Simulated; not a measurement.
# C_Zn in CaZnC2O6 (R-3), charge +2

Aim: the structure, spin and electronic states of C_Zn in CaZnC2O6 (R-3) with charge +2. The model is a cell of 80 host atoms with 1 Zn taken out and 1 C put in.

Calculated with an electronic-structure code; plane-wave PAW DFT, PBEsol; relaxation and single points of a defect supercell at fixed charge in a uniform background.

## Step 1: The starting structure

The cell holds 80 atoms: 8 Ca, 7 Zn, 17 C and 48 O. Its edges and angles: a = 11.991 Å, b = 11.991 Å, c = 11.991 Å, α = 47.3°, β = 47.3°, γ = 47.3°. It derives from CaZnC2O6 (space group R-3). Nearest the centre at fractional (0.250, 0.250, 0.750): C12 at 0.00 Å, O15 at 2.10 Å, O19 at 2.10 Å, O18 at 2.10 Å, O20 at 2.10 Å, O17 at 2.10 Å, O16 at 2.10 Å, C34 at 3.03 Å. The cell carries charge +2.

Known beforehand: the electronic dielectric constant, (3.38, 3.38, 2.61), and the static one, (10.54, 10.54, 8.61), from a response run on this crystal (DFPT, PBEsol) at that run's own cell.

The cell's shortest repeat is 9.6 Å.

The run is spin-polarised, with the moment locked to 2 μB.

## Step 2: Relaxing the atoms, PBEsol

Each atom starts 0.05 Å or so off its site in a random direction: a symmetric start keeps its symmetry, and would miss off-centre moves and Jahn–Teller distortions. Forces are taken at one point at (¼, ¼, ¼). The cell holds 2 electrons fewer than the neutral one, with a uniform background that keeps it neutral on the whole. The moment is locked at 2 μB to get this spin state; other moments, where tried, are runs of their own.

File qp2_M2.relax/input.yaml:

```yaml
crystal:
  lattice:
    - [4.80970327, 2.77688344, 10.62710257]
    - [-4.80970327, 2.77688344, 10.62710257]
    - [0.0, -5.55376699, 10.62710255]
  atoms:
    - { symbol: Ca, position: [0.0, 0.0, 0.0] }
    - { symbol: Zn, position: [0.25, 0.25, 0.25] }
    - { symbol: C, position: [0.37886208, 0.37886208, 0.37886208] }
    - { symbol: C, position: [0.12113792, 0.12113792, 0.12113792] }
    - { symbol: O, position: [0.36525568, 0.01819241, 0.25096024] }
    - { symbol: O, position: [0.25096024, 0.36525568, 0.01819241] }
    - { symbol: O, position: [0.01819241, 0.25096024, 0.36525568] }
    - { symbol: O, position: [0.13474432, 0.48180759, 0.24903976] }
    - { symbol: O, position: [0.24903976, 0.13474432, 0.48180759] }
    - { symbol: O, position: [0.48180759, 0.24903976, 0.13474432] }
    - { symbol: Ca, position: [0.0, 0.0, 0.5] }
    - { symbol: C, position: [0.25, 0.25, 0.75] }
    - { symbol: C, position: [0.37886208, 0.37886208, 0.87886208] }
    - { symbol: C, position: [0.12113792, 0.12113792, 0.62113792] }
    - { symbol: O, position: [0.36525568, 0.01819241, 0.75096024] }
    - { symbol: O, position: [0.25096024, 0.36525568, 0.51819241] }
    - { symbol: O, position: [0.01819241, 0.25096024, 0.86525568] }
    - { symbol: O, position: [0.13474432, 0.48180759, 0.74903976] }
    - { symbol: O, position: [0.24903976, 0.13474432, 0.98180759] }
    - { symbol: O, position: [0.48180759, 0.24903976, 0.63474432] }
    - { symbol: Ca, position: [0.0, 0.5, 0.0] }
    - { symbol: Zn, position: [0.25, 0.75, 0.25] }
    - { symbol: C, position: [0.37886208, 0.87886208, 0.37886208] }
    - { symbol: C, position: [0.12113792, 0.62113792, 0.12113792] }
    - { symbol: O, position: [0.36525568, 0.51819241, 0.25096024] }
    - { symbol: O, position: [0.25096024, 0.86525568, 0.01819241] }
    - { symbol: O, position: [0.01819241, 0.75096024, 0.36525568] }
    - { symbol: O, position: [0.13474432, 0.98180759, 0.24903976] }
    - { symbol: O, position: [0.24903976, 0.63474432, 0.48180759] }
    - { symbol: O, position: [0.48180759, 0.74903976, 0.13474432] }
    - { symbol: Ca, position: [0.0, 0.5, 0.5] }
    - { symbol: Zn, position: [0.25, 0.75, 0.75] }
    - { symbol: C, position: [0.37886208, 0.87886208, 0.87886208] }
    - { symbol: C, position: [0.12113792, 0.62113792, 0.62113792] }
    - { symbol: O, position: [0.36525568, 0.51819241, 0.75096024] }
    - { symbol: O, position: [0.25096024, 0.86525568, 0.51819241] }
    - { symbol: O, position: [0.01819241, 0.75096024, 0.86525568] }
    - { symbol: O, position: [0.13474432, 0.98180759, 0.74903976] }
    - { symbol: O, position: [0.24903976, 0.63474432, 0.98180759] }
    - { symbol: O, position: [0.48180759, 0.74903976, 0.63474432] }
    - { symbol: Ca, position: [0.5, 0.0, 0.0] }
    - { symbol: Zn, position: [0.75, 0.25, 0.25] }
    - { symbol: C, position: [0.87886208, 0.37886208, 0.37886208] }
    - { symbol: C, position: [0.62113792, 0.12113792, 0.12113792] }
    - { symbol: O, position: [0.86525568, 0.01819241, 0.25096024] }
    - { symbol: O, position: [0.75096024, 0.36525568, 0.01819241] }
    - { symbol: O, position: [0.51819241, 0.25096024, 0.36525568] }
    - { symbol: O, position: [0.63474432, 0.48180759, 0.24903976] }
    - { symbol: O, position: [0.74903976, 0.13474432, 0.48180759] }
    - { symbol: O, position: [0.98180759, 0.24903976, 0.13474432] }
    - { symbol: Ca, position: [0.5, 0.0, 0.5] }
    - { symbol: Zn, position: [0.75, 0.25, 0.75] }
    - { symbol: C, position: [0.87886208, 0.37886208, 0.87886208] }
    - { symbol: C, position: [0.62113792, 0.12113792, 0.62113792] }
    - { symbol: O, position: [0.86525568, 0.01819241, 0.75096024] }
    - { symbol: O, position: [0.75096024, 0.36525568, 0.51819241] }
    - { symbol: O, position: [0.51819241, 0.25096024, 0.86525568] }
    - { symbol: O, position: [0.63474432, 0.48180759, 0.74903976] }
    - { symbol: O, position: [0.74903976, 0.13474432, 0.98180759] }
    - { symbol: O, position: [0.98180759, 0.24903976, 0.63474432] }
    - { symbol: Ca, position: [0.5, 0.5, 0.0] }
    - { symbol: Zn, position: [0.75, 0.75, 0.25] }
    - { symbol: C, position: [0.87886208, 0.87886208, 0.37886208] }
    - { symbol: C, position: [0.62113792, 0.62113792, 0.12113792] }
    - { symbol: O, position: [0.86525568, 0.51819241, 0.25096024] }
    - { symbol: O, position: [0.75096024, 0.86525568, 0.01819241] }
    - { symbol: O, position: [0.51819241, 0.75096024, 0.36525568] }
    - { symbol: O, position: [0.63474432, 0.98180759, 0.24903976] }
    - { symbol: O, position: [0.74903976, 0.63474432, 0.48180759] }
    - { symbol: O, position: [0.98180759, 0.74903976, 0.13474432] }
    - { symbol: Ca, position: [0.5, 0.5, 0.5] }
    - { symbol: Zn, position: [0.75, 0.75, 0.75] }
    - { symbol: C, position: [0.87886208, 0.87886208, 0.87886208] }
    - { symbol: C, position: [0.62113792, 0.62113792, 0.62113792] }
    - { symbol: O, position: [0.86525568, 0.51819241, 0.75096024] }
    - { symbol: O, position: [0.75096024, 0.86525568, 0.51819241] }
    - { symbol: O, position: [0.51819241, 0.75096024, 0.86525568] }
    - { symbol: O, position: [0.63474432, 0.98180759, 0.74903976] }
    - { symbol: O, position: [0.74903976, 0.63474432, 0.98180759] }
    - { symbol: O, position: [0.98180759, 0.74903976, 0.63474432] }
  host:
    repeats: [2, 2, 2]
    atoms:
      - { symbol: Ca, position: [0.0, 0.0, 0.0] }
      - { symbol: Zn, position: [0.5, 0.5, 0.5] }
      # ... 8 more atoms of the perfect host
total_charge: 2
basis:
  ecutwfc: 420
  xc_grid: 2
hamiltonian:
  xc: pbesol
kpoints:
  mp_grid: { grid: [1, 1, 1], shift: [0.25, 0.25, 0.25] }
magnetization:
  spin_polarized: true
  initial_magnetization: 2
  spin_locking: { lock_magnetization: hard }
scf:
  occupations: { method: fixed }
  max_iter: 60
output:
  forces: true
  charged_corrections:
    epsilon: [3.38, 3.38, 2.61]
    static_epsilon: [10.54, 10.54, 8.61]
    defect_position: [0.25, 0.25, 0.75]
relax:
  f_tol: 0.02
  max_steps: 80
  random_displacement: { amplitude: 0.05, seed: 1661 }
checkpoint:
  write: "../qp2_M2.relax.run"
  compress: false
  write_wavefunctions: true
  write_every: 100000
```

On the command line:

```bash
> dft run input.yaml --threads 4 --pin off --max-ram 7536MiB --backend cpu --events-out ev --progress --plain --runs-dir out
```

Numbers of over 12 decimals in the logs are rounded to 6 here.

The log of the run:

```text
[... repeated set-up lines and file paths are left out, and long positions are rounded to six places ...]
Engine: dft, x86_64-unknown-linux-gnu
Pseudopotentials: kind: paw
Pseudopotential: Ca, paw, valence charge 10, recommended cutoff 420 eV (normal), Ca.paw
Pseudopotential: Zn, paw, valence charge 12, recommended cutoff 420 eV (normal), Zn.paw
Pseudopotential: C, paw, valence charge 4, recommended cutoff 420 eV (normal), C.paw
Pseudopotential: O, paw, valence charge 6, recommended cutoff 420 eV (normal), O.paw
Functional definition: PBEsol
  exchange = pbesol_x
  correlation = pbesol_c
Crystal: 80 atoms, lattice volume = 851.613 Å³
Basis set: ecut = 420 eV, 16631 PW (Γ), exchange–correlation on 162×162×162 points (8 copies of the dense FFT grid, shifted against one another)
Bands: 340, of which v1, the nominal top of the filled ones, is band 259 counted from 1 (258 counted from 0)
Symmetry: 1 space group operations
k-points: 1
Non-local potential: Ca, projectors of the file, l = 0: 3, l = 1: 2, l = 2: 2
Non-local potential: Zn, projectors of the file, l = 0: 2, l = 1: 2, l = 2: 3, l = 3: 1
Non-local potential: C, projectors of the file, l = 0: 2, l = 1: 2, l = 2: 1
Non-local potential: O, projectors of the file, l = 0: 2, l = 1: 2, l = 2: 1
PAW form: soft (Blöchl's): semilocal exchange-correlation on the pseudo side does not see the compensation charge
PAW frozen core: Ca, regenerated for the run's functional, and the local potential with it (the file was generated under x = pbe(κ = 0.804, μ = 0.219515), c = pbe(β = 0.066725))
PAW frozen core: Zn, regenerated for the run's functional, and the local potential with it (the file was generated under x = pbe(κ = 0.804, μ = 0.219515), c = pbe(β = 0.066725))
PAW frozen core: C, regenerated for the run's functional, and the local potential with it (the file was generated under x = pbe(κ = 0.804, μ = 0.219515), c = pbe(β = 0.066725))
PAW frozen core: O, regenerated for the run's functional, and the local potential with it (the file was generated under x = pbe(κ = 0.804, μ = 0.219515), c = pbe(β = 0.066725))
PAW one-centre angular grid: Ca, 110 points (default); XC on 64 Gauss nodes
PAW one-centre angular grid: Zn, 590 points (default); XC on 64 Gauss nodes
PAW one-centre angular grid: C, 110 points (default); XC on 64 Gauss nodes
PAW one-centre angular grid: O, 110 points (default); XC on 64 Gauss nodes
Initial density: superposition of atomic densities (chi_scale 0.1, normalization cell, long waves kept (reshape's long-wave potential 0.44 eV rms))
Starting moments: Σ|m| = 2 μB on 80 of 80 sites
Initial wavefunctions: pseudopotential atomic-orbital guess
Functional: x = pbesol(κ = 0.804, μ = 0.123457), c = pbesol(β = 0.046)
[...]
Absolute magnetization: 2.1771 μB (∫|ρ↑−ρ↓|, with the PAW one-centre terms)
Spin contamination: 0.0032 ħ² per cell (⟨S²⟩ above its minimum at these occupations)
Per-site moments (μB) at R_I (Å): [(7.291742610876243e-5, 0.959032), (0.016627, 0.850937), (-0.000279133, 0.527655), [... 77 left out ...]
Free energy (F): -68463.641717 eV
Harris-Foulkes:  -68463.641720 eV  (|F-HF|=2.85e-6)
Internal energy: -68463.641717 eV  (E = F + TS)
E sigma→0 (E₀):  -68463.641717 eV
Fermi energy:    5.708822 (↑ 5.930832, ↓ 5.484411) eV
--- Per-component energies (eV) ---
  E_band       = -2056.012379
  E_kinetic    = 13032.687877
  E_local      = -38504.172331  (includes V_loc(G=0)·N_el)
  E_nonlocal   = 7663.951394
  E_hartree    = 14057.238360
  E_xc         = -6280.720295
  E_vxc        = -7142.967238  (∫ρ·V_xc dr)
  E_paw        = -28226.756270  (= ΣΔE_a)
  E_vpaw       = -5220.103435  (= ΣTr[D̂ρ^β])
  E_aug_tail   = 0.115750  (compensation charges beyond the density's cutoff)
  E_ewald      = -30214.570570
  E_core_change = 8.584367  (= ΣΔE_core)
  E_smearing   = -0.000000  (= −TS)
  E_closure    = 0.000000  (closes the sum)
  E_deformation_potential = 28.064257  (in the stress; not in F)
  Σ components = -68463.641717   (vs F -68463.641717, Δ=0.00e0)
--- Forces (eV/Å), atoms counted from 1 ---
  atom   1  Ca     0.09621261    -0.08625112    -0.09243082
  atom   2  Zn     0.01883218     0.11330569    -0.29269082
  atom   3  C      0.84518443     0.78273266     0.08222156
  [... 8 atoms left out ...]
  atom  12  C     -1.90495694     0.03525887    -0.15688533
  [... 2 atoms left out ...]
  atom  15  O      0.61367330    -0.49726295    -0.37185688
  atom  16  O     -0.27052303    -0.97780391     0.03893726
  atom  17  O      0.92906218     0.91995483     0.72529112
  atom  18  O      1.38636776    -0.58279770    -0.93841062
  atom  19  O     -0.05321348    -0.46513594     0.19626181
  atom  20  O      0.51491409     0.18159619     0.30329559
  [... 32 atoms left out ...]
  atom  53  C     -1.35703730    -0.39748668    -0.27829990
  atom  54  C     -0.35464363    -0.22772910     0.17867501
  [... 26 atoms left out ...]
  max |Σ_I F_I| component: 3.69e-4 eV/Å
--- Charged-cell corrections in eV (Makov–Payne, q = +2.000 e, ε = [10.540, 10.540, 8.610]) ---
  F (periodic)     = -68463.641717  (uncorrected; the corrections below are reported, never added to it)
  E_corr1          = +0.859934  (monopole, q²α_M/2ε̄L, of the cell on which ε is isotropic)
  F Makov-Payne    = -68462.781783  (F + E_corr1; no measured alignment; for a localised charge, not one spread in a band: unchecked)
  no potential alignment in this run, which stands beside a crystal: run the host's input off dft write-host-input, and read the two finished runs by dft place-levels (neither reads a slab, a wire or a sheet, whose cell leaves a vacuum)
--- Band table (eV) ---
  k-point 0 ↑: bands = ["-32.7219", "-32.5737", "-32.5397", "-32.5393", [... 332 left out ...] "15.6730", "15.8171", "15.9405", "16.1855"]
  k-point 0 ↓: bands = ["-32.7208", "-32.5727", "-32.5393", "-32.5381", [... 332 left out ...] "15.6893", "15.8273", "15.9575", "16.1774"]
End of that report.
Error: did not converge after 60 iterations: dr2 = 6.54e-2 (threshold 1.00e-4), under the density mixer `msr1`, which `scf.mixing.algorithm: auto` chose by the deck's other keys (type `scf.mixing.algorithm: msr1` to keep it); [...]
[key lines of the parts left out:]
Magnetization: 2.0000 μB (260.0000 up, 258.0000 down)
```

It took 2.7 min on 4 threads of Intel Xeon 6975P-C (Granite Rapids), shared host; peak memory 2.9 GiB.

No converged result was reached; the numbers in the log don't describe the system.

The program's message: “Error: did not converge after 60 iterations: dr2 = 6.54e-2 (threshold 1.00e-4), under the density mixer `msr1`, which `scf.mixing.algorithm: auto` chose by the deck's other keys (type `scf.mixing.algo …”

(Continued in part 2 of 3.)

[Logs are printed without paths, hosts, clocks, repeated set-up lines and the standing remarks that a program may print on its own settings, such as how far it seeks lower states.]

[Hosts, paths, dates, database ids (printed as entryN), source tags and the programs' standing remarks are cut or masked in the printed files.]

[A defect's name tells the site on which it was built; relaxed atoms can leave that site.]

[For some hosts the program warned that the k-mesh of the response run may be too coarse for force constants and the static dielectric constant; such warnings are not shown here.]
